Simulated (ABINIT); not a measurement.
# Beyond one shot: MgO (Periclase), part 3 of 3

Wanted: G0W0 and self-consistent gaps of MgO (Periclase), with the cost of the cycles.

ABINIT 10.8.3; PBE and many-body steps on it, plane waves. Known limits of the many-body steps: not at the basis limit.

So far. Step 11 (QSGW, cycle 3): Against the cycle before, the gap moves by +0.280 eV.

The database entry behind the starting cell differs from later determinations by our own check (about 0.1 % long), so it need not match the best structure at ambient conditions.

### Step 13. Screening, 6×6×6 mesh, 94 bands, screening to 217.7 eV

This step: RPA screening on PBE from quasiparticle energies and orbitals, plane waves, norm-conserving pseudopotentials.

File run.abi:

```
acell 3*1.0 Angstrom
rprim 
  -0.000000000000 2.108500000000 2.108500000000
  2.108500000000 0.000000000000 2.108500000000
  2.108500000000 2.108500000000 0.000000000000
ntypat 2
znucl 12 8
natom 2
typat 1 2
xred 
  0.000000000000 0.000000000000 0.000000000000
  0.500000000000 0.500000000000 0.500000000000
pp_dirpath "pseudos"
pseudos "Mg.upf, O.upf"
ecut 38
ngkpt 6 6 6
nshiftk 1
shiftk 0 0 0
kptopt 1
chksymbreak 0
istwfk *1
occopt 1
irdwfk 1
optdriver 3
nband 94
ecuteps 8
inclvkb 2
awtr 1
symchi 1
irdqps 1
gwcalctyp 28
nqptdm 15
qptdm 
  0.1666666667 0.0000000000 0.0000000000
  0.3333333333 0.0000000000 0.0000000000
  0.5000000000 0.0000000000 0.0000000000
  0.1666666667 0.1666666667 0.0000000000
  0.3333333333 0.1666666667 0.0000000000
  0.5000000000 0.1666666667 0.0000000000
  -0.3333333333 0.1666666667 0.0000000000
  -0.1666666667 0.1666666667 0.0000000000
  0.3333333333 0.3333333333 0.0000000000
  0.5000000000 0.3333333333 0.0000000000
  -0.3333333333 0.3333333333 0.0000000000
  0.5000000000 0.5000000000 0.0000000000
  0.5000000000 0.3333333333 0.1666666667
  -0.3333333333 0.3333333333 0.1666666667
  -0.3333333333 0.5000000000 0.1666666667
indata_prefix "in"
outdata_prefix "out"
tmpdata_prefix "tmp"
```

File mrgscr.stdin:

```
2
merged
q0_SCR
out_SCR
1
```

Launch:

```sh
$ OMP_NUM_THREADS=1 mpirun -n 4 abinit run.abi > log; mrgscr < mrgscr.stdin
```

Output:

```text
.Version 10.8.3 of ABINIT. v10.8.2 released Aug 2026.

 Symmetries : space group Fm -3 m (#225); Bravais cF (face-center cubic)
[... echo of the input left out ...]
== DATASET  1 ==================================================================
-   mpi_nproc: 4, omp_nthreads: 1 (-1 if OMP is not activated)

--- !DatasetInfo
iteration_state: {dtset: 1, }
dimensions: {natom: 2, nkpt: 16, mband: 94, nsppol: 1, nspinor: 1, nspden: 1, mpw: 1430, }
cutoff_energies: {ecut:  38.0, pawecutdg:  -1.0, }
[...]
q-point number  1        q = ( 0.166667, 0.000000, 0.000000) [r.l.u.]
--------------------------------------------------------------------------------
[... chi0 elements left out ...]
  Average fulfillment of the sum rule on Im[epsilon] for q-point    2 :     97.94  [%]

--------------------------------------------------------------------------------
  q-point number  2        q = ( 0.333333, 0.000000, 0.000000) [r.l.u.]
--------------------------------------------------------------------------------
[... chi0 elements left out ...]
  Average fulfillment of the sum rule on Im[epsilon] for q-point    3 :     89.84  [%]

 [... 13 further q-points ...]
```

It took 71 s on 4 MPI ranks of Arm Neoverse V1, shared host; peak memory 0.75 GiB; 4.7 min of CPU time.

This step gave:

```yaml
plasma_frequency: 34.30 eV
plane_waves_in_the_screening_matrix: 137
```

This screening reads the quasiparticle levels of the cycle before.

### Step 14. QSGW, cycle 4

This step: QSGW on PBE, plane waves, norm-conserving pseudopotentials.

Changes to run.abi since step 13:

```diff
@@ -23,12 +23,10 @@
 irdwfk 1
-optdriver 3
+optdriver 4
 nband 94
-ecuteps 8
-inclvkb 2
-awtr 1
-symchi 1
-irdqps 1
 gwcalctyp 28
-nqptdm 15
-qptdm 
+ecutsigx 38
+symsigma 0
+nkptgw 16
+kptgw 
+  0.0000000000 0.0000000000 0.0000000000
   0.1666666667 0.0000000000 0.0000000000
@@ -48,2 +46,24 @@
   -0.3333333333 0.5000000000 0.1666666667
+bdgw 
+  1 15
+  1 15
+  1 15
+  1 15
+  1 15
+  1 15
+  1 15
+  1 15
+  1 15
+  1 15
+  1 15
+  1 15
+  1 15
+  1 15
+  1 15
+  1 15
+ecuteps 8
+irdscr 1
+ppmodel 1
+irdqps 1
+rhoqpmix 0.3
 indata_prefix "in"
```

Launch:

```sh
$ OMP_NUM_THREADS=1 mpirun -n 4 abinit run.abi > log
```

Output:

```text
.Version 10.8.3 of ABINIT. v10.8.2 released Aug 2026.

 Symmetries : space group Fm -3 m (#225); Bravais cF (face-center cubic)
[... echo of the input left out ...]
== DATASET  1 ==================================================================
-   mpi_nproc: 4, omp_nthreads: 1 (-1 if OMP is not activated)

--- !DatasetInfo
iteration_state: {dtset: 1, }
dimensions: {natom: 2, nkpt: 16, mband: 94, nsppol: 1, nspinor: 1, nspden: 1, mpw: 1430, }
cutoff_energies: {ecut:  38.0, pawecutdg:  -1.0, }
[...]
.  kptgw no:  3; Maximum DeltaE = (  -8.124  -4.758) for band index:  1
[...]
.  kptgw no: 15; Maximum DeltaE = (   0.657  -4.853) for band index:  1
.  kptgw no: 16; Maximum DeltaE = (  -0.329  -4.721) for band index:  1

== END DATASET(S) ==============================================================
================================================================================

 -outvars: echo values of variables after computation  --------
           etotal      0.0000000000E+00
            nband          94
             nkpt          16
          spgroup         225
 [... the other variables as echoed above ...]

 Calculation completed.
```

Elapsed: 9.6 min, on 4 MPI ranks; peak memory 1 GiB; 38 min of CPU time.

Numbers from this step:

```
quasiparticle gap on the mesh                         : 8.35 eV
gap of the density functional on the mesh             : 4.733 eV
k of the valence top                                  : 0, 0, 0
k of the conduction bottom                            : 0, 0, 0
least direct quasiparticle gap on the computed points : 8.35 eV
```

Against the cycle before, the gap moves by +0.137 eV.

### Step 15. Screening, 6×6×6 mesh, 94 bands, screening to 217.7 eV

This step: RPA screening on PBE, plane waves, norm-conserving pseudopotentials.

File run.abi:

```
acell 3*1.0 Angstrom
rprim 
  -0.000000000000 2.108500000000 2.108500000000
  2.108500000000 0.000000000000 2.108500000000
  2.108500000000 2.108500000000 0.000000000000
ntypat 2
znucl 12 8
natom 2
typat 1 2
xred 
  0.000000000000 0.000000000000 0.000000000000
  0.500000000000 0.500000000000 0.500000000000
pp_dirpath "pseudos"
pseudos "Mg.upf, O.upf"
ecut 38
ngkpt 6 6 6
nshiftk 1
shiftk 0 0 0
kptopt 1
chksymbreak 0
istwfk *1
occopt 1
irdwfk 1
optdriver 3
nband 94
ecuteps 8
inclvkb 2
awtr 1
symchi 1
gwcalctyp 28
mbpt_sciss 4.162 eV
nqptdm 1
qptdm 
  0 0 0
indata_prefix "in"
outdata_prefix "out"
tmpdata_prefix "tmp"
```

Output:

```text
.Version 10.8.3 of ABINIT. v10.8.2 released Aug 2026.

 Symmetries : space group Fm -3 m (#225); Bravais cF (face-center cubic)
[... echo of the input left out ...]
== DATASET  1 ==================================================================
-   mpi_nproc: 4, omp_nthreads: 1 (-1 if OMP is not activated)

--- !DatasetInfo
iteration_state: {dtset: 1, }
dimensions: {natom: 2, nkpt: 16, mband: 94, nsppol: 1, nspinor: 1, nspden: 1, mpw: 1430, }
cutoff_energies: {ecut:  38.0, pawecutdg:  -1.0, }
[...]
[... chi0 elements left out ...]
 For q-point:  0.000010 0.000020 0.000030
  dielectric constant =   2.5221
  dielectric constant without local fields =   2.6639

  Average fulfillment of the sum rule on Im[epsilon] for q-point    1 :     75.88  [%]
[... wings left out ...]
== END DATASET(S) ==============================================================
================================================================================

 -outvars: echo values of variables after computation  --------
           etotal      0.0000000000E+00
            nband          94
             nkpt          16
          spgroup         225
 [... the other variables as echoed above ...]

 Calculation completed.
```

It took 3.9 s on 4 MPI ranks; peak memory 0.62 GiB; 15 s of CPU time.

Numbers from this step:

```
ε∞ with local fields, on this mesh, along the program's q direction : 2.522
the same without local fields                                       : 2.664
plasma frequency                                                    : 34.30 eV
plane waves in the screening matrix                                 : 137
```

This screening uses the functional's bands under a rigid shift, the mean opening of the cycle before.

### Step 16. Screening, 6×6×6 mesh, 94 bands, screening to 217.7 eV

This step: RPA screening on PBE from quasiparticle energies and orbitals, plane waves, norm-conserving pseudopotentials.

Changes to run.abi since step 15:

```diff
@@ -29,7 +29,21 @@
 symchi 1
+irdqps 1
 gwcalctyp 28
-mbpt_sciss 4.162 eV
-nqptdm 1
+nqptdm 15
 qptdm 
-  0 0 0
+  0.1666666667 0.0000000000 0.0000000000
+  0.3333333333 0.0000000000 0.0000000000
+  0.5000000000 0.0000000000 0.0000000000
+  0.1666666667 0.1666666667 0.0000000000
+  0.3333333333 0.1666666667 0.0000000000
+  0.5000000000 0.1666666667 0.0000000000
+  -0.3333333333 0.1666666667 0.0000000000
+  -0.1666666667 0.1666666667 0.0000000000
+  0.3333333333 0.3333333333 0.0000000000
+  0.5000000000 0.3333333333 0.0000000000
+  -0.3333333333 0.3333333333 0.0000000000
+  0.5000000000 0.5000000000 0.0000000000
+  0.5000000000 0.3333333333 0.1666666667
+  -0.3333333333 0.3333333333 0.1666666667
+  -0.3333333333 0.5000000000 0.1666666667
 indata_prefix "in"
```

mrgscr.stdin is that of step 13.

Launch:

```sh
$ OMP_NUM_THREADS=1 mpirun -n 4 abinit run.abi > log; mrgscr < mrgscr.stdin
```

Output:

```text
.Version 10.8.3 of ABINIT. v10.8.2 released Aug 2026.

 Symmetries : space group Fm -3 m (#225); Bravais cF (face-center cubic)
[... echo of the input left out ...]
== DATASET  1 ==================================================================
-   mpi_nproc: 4, omp_nthreads: 1 (-1 if OMP is not activated)

--- !DatasetInfo
iteration_state: {dtset: 1, }
dimensions: {natom: 2, nkpt: 16, mband: 94, nsppol: 1, nspinor: 1, nspden: 1, mpw: 1430, }
cutoff_energies: {ecut:  38.0, pawecutdg:  -1.0, }
[...]
q-point number  1        q = ( 0.166667, 0.000000, 0.000000) [r.l.u.]
--------------------------------------------------------------------------------
[... chi0 elements left out ...]
  Average fulfillment of the sum rule on Im[epsilon] for q-point    2 :     98.04  [%]

--------------------------------------------------------------------------------
  q-point number  2        q = ( 0.333333, 0.000000, 0.000000) [r.l.u.]
--------------------------------------------------------------------------------
[... chi0 elements left out ...]
  Average fulfillment of the sum rule on Im[epsilon] for q-point    3 :     89.91  [%]

 [... 13 further q-points ...]
```

Wall time 66 s (4 MPI ranks); peak memory 0.75 GiB.

This step gave:

* plasma frequency: 34.30 eV
* plane waves in the screening matrix: 137

This screening reads the quasiparticle levels of the cycle before.

### Step 17. QSGW, cycle 5

This step: QSGW on PBE, plane waves, norm-conserving pseudopotentials.

Changes to run.abi since step 16:

```diff
@@ -23,12 +23,10 @@
 irdwfk 1
-optdriver 3
+optdriver 4
 nband 94
-ecuteps 8
-inclvkb 2
-awtr 1
-symchi 1
-irdqps 1
 gwcalctyp 28
-nqptdm 15
-qptdm 
+ecutsigx 38
+symsigma 0
+nkptgw 16
+kptgw 
+  0.0000000000 0.0000000000 0.0000000000
   0.1666666667 0.0000000000 0.0000000000
@@ -48,2 +46,24 @@
   -0.3333333333 0.5000000000 0.1666666667
+bdgw 
+  1 15
+  1 15
+  1 15
+  1 15
+  1 15
+  1 15
+  1 15
+  1 15
+  1 15
+  1 15
+  1 15
+  1 15
+  1 15
+  1 15
+  1 15
+  1 15
+ecuteps 8
+irdscr 1
+ppmodel 1
+irdqps 1
+rhoqpmix 0.3
 indata_prefix "in"
```

Launch:

```sh
$ OMP_NUM_THREADS=1 mpirun -n 4 abinit run.abi > log
```

Output:

```text
.Version 10.8.3 of ABINIT. v10.8.2 released Aug 2026.

 Symmetries : space group Fm -3 m (#225); Bravais cF (face-center cubic)
[... echo of the input left out ...]
== DATASET  1 ==================================================================
-   mpi_nproc: 4, omp_nthreads: 1 (-1 if OMP is not activated)

--- !DatasetInfo
iteration_state: {dtset: 1, }
dimensions: {natom: 2, nkpt: 16, mband: 94, nsppol: 1, nspinor: 1, nspden: 1, mpw: 1430, }
cutoff_energies: {ecut:  38.0, pawecutdg:  -1.0, }
[...]
.  kptgw no:  3; Maximum DeltaE = (  13.985   0.226) for band index:  1
[...]
.  kptgw no: 15; Maximum DeltaE = (   5.491  -2.233) for band index:  1
.  kptgw no: 16; Maximum DeltaE = (   3.592  -4.681) for band index:  1

== END DATASET(S) ==============================================================
================================================================================

 -outvars: echo values of variables after computation  --------
           etotal      0.0000000000E+00
            nband          94
             nkpt          16
          spgroup         225
 [... the other variables as echoed above ...]

 Calculation completed.
```

Run time: 9.3 min. Hardware: 4 MPI ranks; peak memory 1 GiB.

Numbers from this step:

- quasiparticle gap on the mesh: 8.381 eV
- gap of the density functional on the mesh: 4.733 eV
- k of the valence top: 0, 0, 0
- k of the conduction bottom: 0, 0, 0
- least direct quasiparticle gap on the computed points: 8.381 eV

Against the cycle before, the gap moves by +0.031 eV.

### Step 18. Screening, 6×6×6 mesh, 94 bands, screening to 217.7 eV

This step: RPA screening on PBE, plane waves, norm-conserving pseudopotentials.

File run.abi:

```
acell 3*1.0 Angstrom
rprim 
  -0.000000000000 2.108500000000 2.108500000000
  2.108500000000 0.000000000000 2.108500000000
  2.108500000000 2.108500000000 0.000000000000
ntypat 2
znucl 12 8
natom 2
typat 1 2
xred 
  0.000000000000 0.000000000000 0.000000000000
  0.500000000000 0.500000000000 0.500000000000
pp_dirpath "pseudos"
pseudos "Mg.upf, O.upf"
ecut 38
ngkpt 6 6 6
nshiftk 1
shiftk 0 0 0
kptopt 1
chksymbreak 0
istwfk *1
occopt 1
irdwfk 1
optdriver 3
nband 94
ecuteps 8
inclvkb 2
awtr 1
symchi 1
gwcalctyp 28
mbpt_sciss 4.189 eV
nqptdm 1
qptdm 
  0 0 0
indata_prefix "in"
outdata_prefix "out"
tmpdata_prefix "tmp"
```

Output:

```text
.Version 10.8.3 of ABINIT. v10.8.2 released Aug 2026.

 Symmetries : space group Fm -3 m (#225); Bravais cF (face-center cubic)
[... echo of the input left out ...]
== DATASET  1 ==================================================================
-   mpi_nproc: 4, omp_nthreads: 1 (-1 if OMP is not activated)

--- !DatasetInfo
iteration_state: {dtset: 1, }
dimensions: {natom: 2, nkpt: 16, mband: 94, nsppol: 1, nspinor: 1, nspden: 1, mpw: 1430, }
cutoff_energies: {ecut:  38.0, pawecutdg:  -1.0, }
[...]
[... chi0 elements left out ...]
 For q-point:  0.000010 0.000020 0.000030
  dielectric constant =   2.5197
  dielectric constant without local fields =   2.6612

  Average fulfillment of the sum rule on Im[epsilon] for q-point    1 :     75.91  [%]
[... wings left out ...]
== END DATASET(S) ==============================================================
================================================================================

 -outvars: echo values of variables after computation  --------
           etotal      0.0000000000E+00
            nband          94
             nkpt          16
          spgroup         225
 [... the other variables as echoed above ...]

 Calculation completed.
```

Elapsed: 4.1 s, on 4 MPI ranks; peak memory 0.6 GiB; 16 s of CPU time.

Numbers from this step:

| Item | Value |
| --- | --- |
| ε∞ with local fields, on this mesh, along the program's q direction | 2.520 |
| the same without local fields | 2.661 |
| plasma frequency | 34.30 eV |
| plane waves in the screening matrix | 137 |

This screening uses the functional's bands under a rigid shift, the mean opening of the cycle before.

### Step 19. Screening, 6×6×6 mesh, 94 bands, screening to 217.7 eV

This step: RPA screening on PBE from quasiparticle energies and orbitals, plane waves, norm-conserving pseudopotentials.

Changes to run.abi since step 18:

```diff
@@ -29,7 +29,21 @@
 symchi 1
+irdqps 1
 gwcalctyp 28
-mbpt_sciss 4.189 eV
-nqptdm 1
+nqptdm 15
 qptdm 
-  0 0 0
+  0.1666666667 0.0000000000 0.0000000000
+  0.3333333333 0.0000000000 0.0000000000
+  0.5000000000 0.0000000000 0.0000000000
+  0.1666666667 0.1666666667 0.0000000000
+  0.3333333333 0.1666666667 0.0000000000
+  0.5000000000 0.1666666667 0.0000000000
+  -0.3333333333 0.1666666667 0.0000000000
+  -0.1666666667 0.1666666667 0.0000000000
+  0.3333333333 0.3333333333 0.0000000000
+  0.5000000000 0.3333333333 0.0000000000
+  -0.3333333333 0.3333333333 0.0000000000
+  0.5000000000 0.5000000000 0.0000000000
+  0.5000000000 0.3333333333 0.1666666667
+  -0.3333333333 0.3333333333 0.1666666667
+  -0.3333333333 0.5000000000 0.1666666667
 indata_prefix "in"
```

mrgscr.stdin is that of step 16.

Launch:

```sh
$ OMP_NUM_THREADS=1 mpirun -n 4 abinit run.abi > log; mrgscr < mrgscr.stdin
```

Output:

```text
.Version 10.8.3 of ABINIT. v10.8.2 released Aug 2026.

 Symmetries : space group Fm -3 m (#225); Bravais cF (face-center cubic)
[... echo of the input left out ...]
== DATASET  1 ==================================================================
-   mpi_nproc: 4, omp_nthreads: 1 (-1 if OMP is not activated)

--- !DatasetInfo
iteration_state: {dtset: 1, }
dimensions: {natom: 2, nkpt: 16, mband: 94, nsppol: 1, nspinor: 1, nspden: 1, mpw: 1430, }
cutoff_energies: {ecut:  38.0, pawecutdg:  -1.0, }
[...]
q-point number  1        q = ( 0.166667, 0.000000, 0.000000) [r.l.u.]
--------------------------------------------------------------------------------
[... chi0 elements left out ...]
  Average fulfillment of the sum rule on Im[epsilon] for q-point    2 :     98.07  [%]

--------------------------------------------------------------------------------
  q-point number  2        q = ( 0.333333, 0.000000, 0.000000) [r.l.u.]
--------------------------------------------------------------------------------
[... chi0 elements left out ...]
  Average fulfillment of the sum rule on Im[epsilon] for q-point    3 :     89.92  [%]

 [... 13 further q-points ...]
```

The job ended after 69 s (4 MPI ranks; peak memory 0.76 GiB).

Numbers from this step:

* plasma frequency: 34.30 eV
* plane waves in the screening matrix: 137

This screening reads the quasiparticle levels of the cycle before.

### Step 20. QSGW, cycle 6

This step: QSGW on PBE, plane waves, norm-conserving pseudopotentials.

Changes to run.abi since step 19:

```diff
@@ -23,12 +23,10 @@
 irdwfk 1
-optdriver 3
+optdriver 4
 nband 94
-ecuteps 8
-inclvkb 2
-awtr 1
-symchi 1
-irdqps 1
 gwcalctyp 28
-nqptdm 15
-qptdm 
+ecutsigx 38
+symsigma 0
+nkptgw 16
+kptgw 
+  0.0000000000 0.0000000000 0.0000000000
   0.1666666667 0.0000000000 0.0000000000
@@ -48,2 +46,24 @@
   -0.3333333333 0.5000000000 0.1666666667
+bdgw 
+  1 15
+  1 15
+  1 15
+  1 15
+  1 15
+  1 15
+  1 15
+  1 15
+  1 15
+  1 15
+  1 15
+  1 15
+  1 15
+  1 15
+  1 15
+  1 15
+ecuteps 8
+irdscr 1
+ppmodel 1
+irdqps 1
+rhoqpmix 0.3
 indata_prefix "in"
```

Launch:

```sh
$ OMP_NUM_THREADS=1 mpirun -n 4 abinit run.abi > log
```

Output:

```text
.Version 10.8.3 of ABINIT. v10.8.2 released Aug 2026.

 Symmetries : space group Fm -3 m (#225); Bravais cF (face-center cubic)
[... echo of the input left out ...]
== DATASET  1 ==================================================================
-   mpi_nproc: 4, omp_nthreads: 1 (-1 if OMP is not activated)

--- !DatasetInfo
iteration_state: {dtset: 1, }
dimensions: {natom: 2, nkpt: 16, mband: 94, nsppol: 1, nspinor: 1, nspden: 1, mpw: 1430, }
cutoff_energies: {ecut:  38.0, pawecutdg:  -1.0, }
[...]
.  kptgw no:  3; Maximum DeltaE = ( -10.267  -0.117) for band index:  1
[...]
.  kptgw no: 15; Maximum DeltaE = (  -9.612  -0.395) for band index:  1
.  kptgw no: 16; Maximum DeltaE = (  -8.226  -1.122) for band index:  1

== END DATASET(S) ==============================================================
================================================================================

 -outvars: echo values of variables after computation  --------
           etotal      0.0000000000E+00
            nband          94
             nkpt          16
          spgroup         225
 [... the other variables as echoed above ...]

 Calculation completed.
```

Wall time 9.5 min (4 MPI ranks); peak memory 1 GiB; 38 min of CPU time.

Numbers from this step:

* quasiparticle gap on the mesh: 8.370 eV
* gap of the density functional on the mesh: 4.733 eV
* k of the valence top: 0, 0, 0
* k of the conduction bottom: 0, 0, 0
* least direct quasiparticle gap on the computed points: 8.370 eV

Against the cycle before, the gap moves by −0.011 eV.

### Step 21. Side by side

Times are wall times on 4 MPI ranks of Arm Neoverse V1, shared host, good to a factor of about two. A run's time includes the screening step that it read.

```csv
run,mesh,bands,screening cutoff (eV),DFT gap (eV),gap on the mesh (eV),direct (eV),ε∞ used,time
G0W0,6×6×6,94,217.7,4.733,6.994,6.994,3.04,76 s
"QSGW, cycle 1",6×6×6,94,217.7,4.733,7.473,7.473,3.04,11 min
"QSGW, cycle 2",6×6×6,94,217.7,4.733,7.933,7.933,2.61,11 min
"QSGW, cycle 3",6×6×6,94,217.7,4.733,8.213,8.213,2.56,11 min
"QSGW, cycle 4",6×6×6,94,217.7,4.733,8.350,8.350,2.53,11 min
"QSGW, cycle 5",6×6×6,94,217.7,4.733,8.381,8.381,2.52,11 min
"QSGW, cycle 6",6×6×6,94,217.7,4.733,8.370,8.370,2.52,11 min
```

### Step 22. What came out

```
G0W0          : 6.994 eV
QSGW, cycle 1 : 7.473 eV
QSGW, cycle 2 : 7.933 eV
QSGW, cycle 3 : 8.213 eV
QSGW, cycle 4 : 8.350 eV
QSGW, cycle 5 : 8.381 eV
QSGW, cycle 6 : 8.370 eV
known limits  : not at the basis limit
```

What this shows: Only the bands that the input lists are updated; the others, empty or deep, keep the functional's energies or take a rigid shift. QSGW ends at 8.37 eV, +1.38 eV from G0W0, after 6 cycles that took 63 min beside the first screening; the last moved the gap by 0.011 eV. Bands and cutoff are finite, so the gap is not at the basis limit. The miss can reach some tenths of an eV and take either sign; the mesh is an error of its own. In the updated screening the q = 0 part is built from Kohn-Sham bands under a rigid shift, the other q from the quasiparticle levels.

[Paths, hosts, dates, memory and timing lines, banners, echoed tables and standing remarks are left out of the program output.]

[Logs are printed without paths, hosts, clocks, repeated set-up lines and the standing remarks that a program may print on its own settings, such as how far it seeks lower states.]

[Runs of the session that timed out or met a known fault of the program may be left out.]

[Hosts, paths, dates, database ids (printed as entryN), source tags and the programs' standing remarks are cut or masked in the printed files.]

[G0W0 gaps are taken among the corrected bands and points alone; a level outside them can change the order at an edge.]

[Where the unnamed code stands beside ABINIT at settings called matched, ABINIT's density can come from a denser mesh and the files from another edition; pairs whose starting gaps differed by over 0.03 eV were left out, so agreement reads better than it is.]
